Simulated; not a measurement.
# Mn3Si: which magnetic order is lowest, part 2 of 2

Does Mn3Si prefer parallel or opposed moments?

Plane-wave spin-polarised DFT; first run at PBEsol; each input names its own settings.

So far, largest site moment (μB): step 2 (run 1 (ferro +++)) 2.51; step 3 (start 2: ferri +−−) 2.51; step 4 (start 3: antiferro q=(0,1/2,1/2) +−+−−+) 2.15.

### Step 5. Order 4, typed as antiferro q=(0,0,1/2) +−+−+−

Level of this step: PBEsol; plane-wave spin-polarised DFT, collinear, default PAW files, self-consistent single point.

A self-consistent run from these starting moments shows which magnetic state they lead to.

This order needs a doubled cell of 8 atoms.

This run holds the same structure in another cell (b 8.092 → 4.046 Å, c 7.008 → 8.092 Å, α 30.0 → 60.0°, β 54.7 → 60.0°).

Input file input.yaml:

```yaml
crystal:
  lattice:
    - [0.0, 2.861, 2.861]
    - [2.861, 0.0, 2.861]
    - [5.722, 5.722, 0.0]
  atoms:
    - { symbol: Mn, position: [0.5, 0.5, 0.25], spin: 3.5 }
    - { symbol: Mn, position: [0.5, 0.5, 0.75], spin: -3.5 }
    - { symbol: Mn, position: [0.25, 0.25, 0.125], spin: 3.5 }
    - { symbol: Mn, position: [0.25, 0.25, 0.625], spin: -3.5 }
    - { symbol: Mn, position: [0.75, 0.75, 0.375], spin: 3.5 }
    - { symbol: Mn, position: [0.75, 0.75, 0.875], spin: -3.5 }
    - { symbol: Si, position: [0.0, 0.0, 0.0] }
    - { symbol: Si, position: [0.0, 0.0, 0.5] }
magnetization:
  spin_polarized: true
kpoints:
  mp_grid: { grid: [10, 10, 5] }
hamiltonian:
  xc: pbesol
scf:
  occupations: { method: fermi_dirac, width: 0.1 }
  lower_state_search: "off"
checkpoint:
  write: ground.run
  compress: false
  write_wavefunctions: false
  write_every: 100000
```

On the command line:

```sh
> dft run input.yaml --threads 4 --pin off --max-ram 8192MiB --backend cpu --events-out ev --progress --plain --runs-dir out
```

Numbers of over 12 decimals in the logs are rounded to 6 here.

Output:

```text
[...]
Crystal: 8 atoms, lattice volume = 93.673 Å³
Basis set: ecut = 420 eV, 1853 PW (Γ)
Bands: 72, of which v1, the nominal top of the filled ones, is band 49 counted from 1 (48 counted from 0)
Symmetry: 12 space group operations
[...]
k-points: 58 of 500
[...]
Starting moments: Σ|m| = 21 μB on 6 of 8 sites
[...]
Per-site moments (μB) at R_I (Å): [(2.249616, 1.022051), (-2.249616, 1.022051), (-0.492864, 1.022051), (0.492864, 1.022051), (-0.492864, 1.022051), (0.492864, 1.022051), (2.7395343909893827e-18, 1.022051), (-3.6515276414438194e-18, 1.022051)]
Free energy (F): -24458.180370 eV
[...]
Internal energy: -24457.927551 eV  (E = F + TS)
E sigma→0 (E₀):  -24458.053960 eV
Entropy (-TS):   -0.252819 eV (-31.602 meV/atom)
Fermi energy:    16.990038 eV
[...]
[key lines of the parts left out:]
SCF converged after 19 iterations
Magnetization: 0.0000 μB (49.0000 up, 49.0000 down)
```

Elapsed: 5.4 s, on 4 threads of AMD EPYC 9R14 (Zen 4), shared host; peak memory 0.85 GiB.

The run ends antiferromagnetic, with moments up to 2.25 μB; some typed moments turned over, 4.11 meV an atom above the first run in free energy.

### Step 6. Start 5: antiferro q=(0,0,1/2) +−+−−+

The density is converged from the given moments; the state reached depends on that start.

The cell is doubled to 8 atoms to hold this order.

Changes to input.yaml since step 5:

```diff
@@ -10,4 +10,4 @@
     - { symbol: Mn, position: [0.25, 0.25, 0.625], spin: -3.5 }
-    - { symbol: Mn, position: [0.75, 0.75, 0.375], spin: 3.5 }
-    - { symbol: Mn, position: [0.75, 0.75, 0.875], spin: -3.5 }
+    - { symbol: Mn, position: [0.75, 0.75, 0.375], spin: -3.5 }
+    - { symbol: Mn, position: [0.75, 0.75, 0.875], spin: 3.5 }
     - { symbol: Si, position: [0.0, 0.0, 0.0] }
```

Output:

```text
[...]
Crystal: 8 atoms, lattice volume = 93.673 Å³
Basis set: ecut = 420 eV, 1853 PW (Γ)
Bands: 72, of which v1, the nominal top of the filled ones, is band 49 counted from 1 (48 counted from 0)
Symmetry: 6 space group operations
[...]
k-points: 58 of 500 (time reversal used)
[...]
Starting moments: Σ|m| = 21 μB on 6 of 8 sites
[...]
Per-site moments (μB) at R_I (Å): [(2.249593, 1.022051), (-2.249593, 1.022051), (-0.492883, 1.022051), (0.492883, 1.022051), (-0.492806, 1.022051), (0.492806, 1.022051), (5.466163467309078e-7, 1.022051), (-5.466163467318207e-7, 1.022051)]
Free energy (F): -24458.180370 eV
[...]
Internal energy: -24457.927545 eV  (E = F + TS)
E sigma→0 (E₀):  -24458.053957 eV
Entropy (-TS):   -0.252824 eV (-31.603 meV/atom)
Fermi energy:    16.990044 eV
[...]
[key lines of the parts left out:]
SCF converged after 23 iterations
Magnetization: 0.0000 μB (49.0000 up, 49.0000 down)
```

It took 10 s on 4 threads; peak memory 0.8 GiB; 39 s of CPU time.

The run ends antiferromagnetic, with moments up to 2.25 μB; some typed moments turned over, 4.11 meV an atom above the first run in free energy.

### Step 7. Run 6 (antiferro q=(0,0,1/2) +−−+−+)

The cell is doubled to 8 atoms to hold this order.

Changes to input.yaml since step 6:

```diff
@@ -8,4 +8,4 @@
     - { symbol: Mn, position: [0.5, 0.5, 0.75], spin: -3.5 }
-    - { symbol: Mn, position: [0.25, 0.25, 0.125], spin: 3.5 }
-    - { symbol: Mn, position: [0.25, 0.25, 0.625], spin: -3.5 }
+    - { symbol: Mn, position: [0.25, 0.25, 0.125], spin: -3.5 }
+    - { symbol: Mn, position: [0.25, 0.25, 0.625], spin: 3.5 }
     - { symbol: Mn, position: [0.75, 0.75, 0.375], spin: -3.5 }
```

Output:

```text
[...]
Crystal: 8 atoms, lattice volume = 93.673 Å³
Basis set: ecut = 420 eV, 1853 PW (Γ)
Bands: 72, of which v1, the nominal top of the filled ones, is band 49 counted from 1 (48 counted from 0)
Symmetry: 12 space group operations
[...]
k-points: 58 of 500
[...]
Starting moments: Σ|m| = 21 μB on 6 of 8 sites
[...]
Per-site moments (μB) at R_I (Å): [(2.249613, 1.022051), (-2.249613, 1.022051), (-0.492846, 1.022051), (0.492846, 1.022051), (-0.492846, 1.022051), (0.492846, 1.022051), (-3.3074534876775365e-18, 1.022051), (2.395343542078759e-18, 1.022051)]
Free energy (F): -24458.180370 eV
[...]
Internal energy: -24457.927547 eV  (E = F + TS)
E sigma→0 (E₀):  -24458.053958 eV
Entropy (-TS):   -0.252823 eV (-31.603 meV/atom)
Fermi energy:    16.990044 eV
[...]
[key lines of the parts left out:]
SCF converged after 16 iterations
Magnetization: 0.0000 μB (49.0000 up, 49.0000 down)
```

The job ended after 4.9 s (4 threads; peak memory 0.86 GiB).

The run ends antiferromagnetic, with moments up to 2.25 μB, 4.11 meV an atom above the first run in free energy.

### Step 8. Ranking

Lowest of the starts tried; no proof of the ground state; «order kept» is no where a typed moment turned over or fell under 0.15 μB. Ranking, by row:

```csv
typed order,final state,order kept,energy over the lowest (meV an atom),energy (meV a magnetic atom),largest moment (μB),net moment (μB a cell),atoms
ferri +--,ferrimagnetic,yes,0,0,2.505,1.046,4
ferro +++,ferrimagnetic,no,0,0,2.506,1.046,4
"antiferro q=(0,0,1/2) +--+-+",antiferromagnetic,yes,4.108,5.477,2.25,0,8
"antiferro q=(0,0,1/2) +-+--+",antiferromagnetic,no,4.108,5.477,2.25,0,8
"antiferro q=(0,0,1/2) +-+-+-",antiferromagnetic,no,4.108,5.477,2.25,0,8
"antiferro q=(0,1/2,1/2) +-+--+",antiferromagnetic,no,10.73,14.31,2.151,0,8
```

### Step 9. Summary of results

```
lowest state found                : ferrimagnetic (typed ferri +−−)
largest site moment in that state : 2.51 μB
net moment a cell in that state   : 1.05 μB
next state                        : antiferromagnetic, 5.48 meV a magnetic atom higher
```

What this shows: Of the runs that finished, the ferrimagnetic state from the start «ferri +−−» lies lowest, with moments up to 2.51 μB, 5.5 meV a magnetic atom below the next, an antiferromagnetic state. 4 of 6 starts lost or turned typed moments, so their energies belong to the state reached, not the one typed. A coupling run on the lowest state with moments reads a negative rotation (-76 meV a cell at q = (0.00, 0.00, -0.50) of its cell, a point of a coarse mesh), so another order, collinear or not, may lie lower; for orders in the ranking the self-consistent energies outweigh this reading. These are free energies at a smearing of 0.1 eV.

To bear in mind: Only free energies at a smearing of 0.1 eV are compared; with states at the Fermi level the differences shift at zero width. Only the starts of this study were tried; further patterns, canted and longer-period orders are not in the ranking. The cell is a database entry; whether it is the phase that this substance takes at low temperature was not checked, so the results belong to this structure alone. The program's own search for lower states was off in the run that this rests on.

[Logs and program files are shortened in this print: banners, set-up blocks, solver, clock and traceback lines can be left out without a mark of their own.]

[Logs are printed without paths, hosts, clocks, repeated set-up lines and the standing remarks that a program may print on its own settings, such as how far it seeks lower states.]

[Hosts, paths, dates, database ids (printed as entryN), source tags and the programs' standing remarks are cut or masked in the printed files.]

[Where a cell is said to come from a database of computed structures, the database is the Materials Project.]
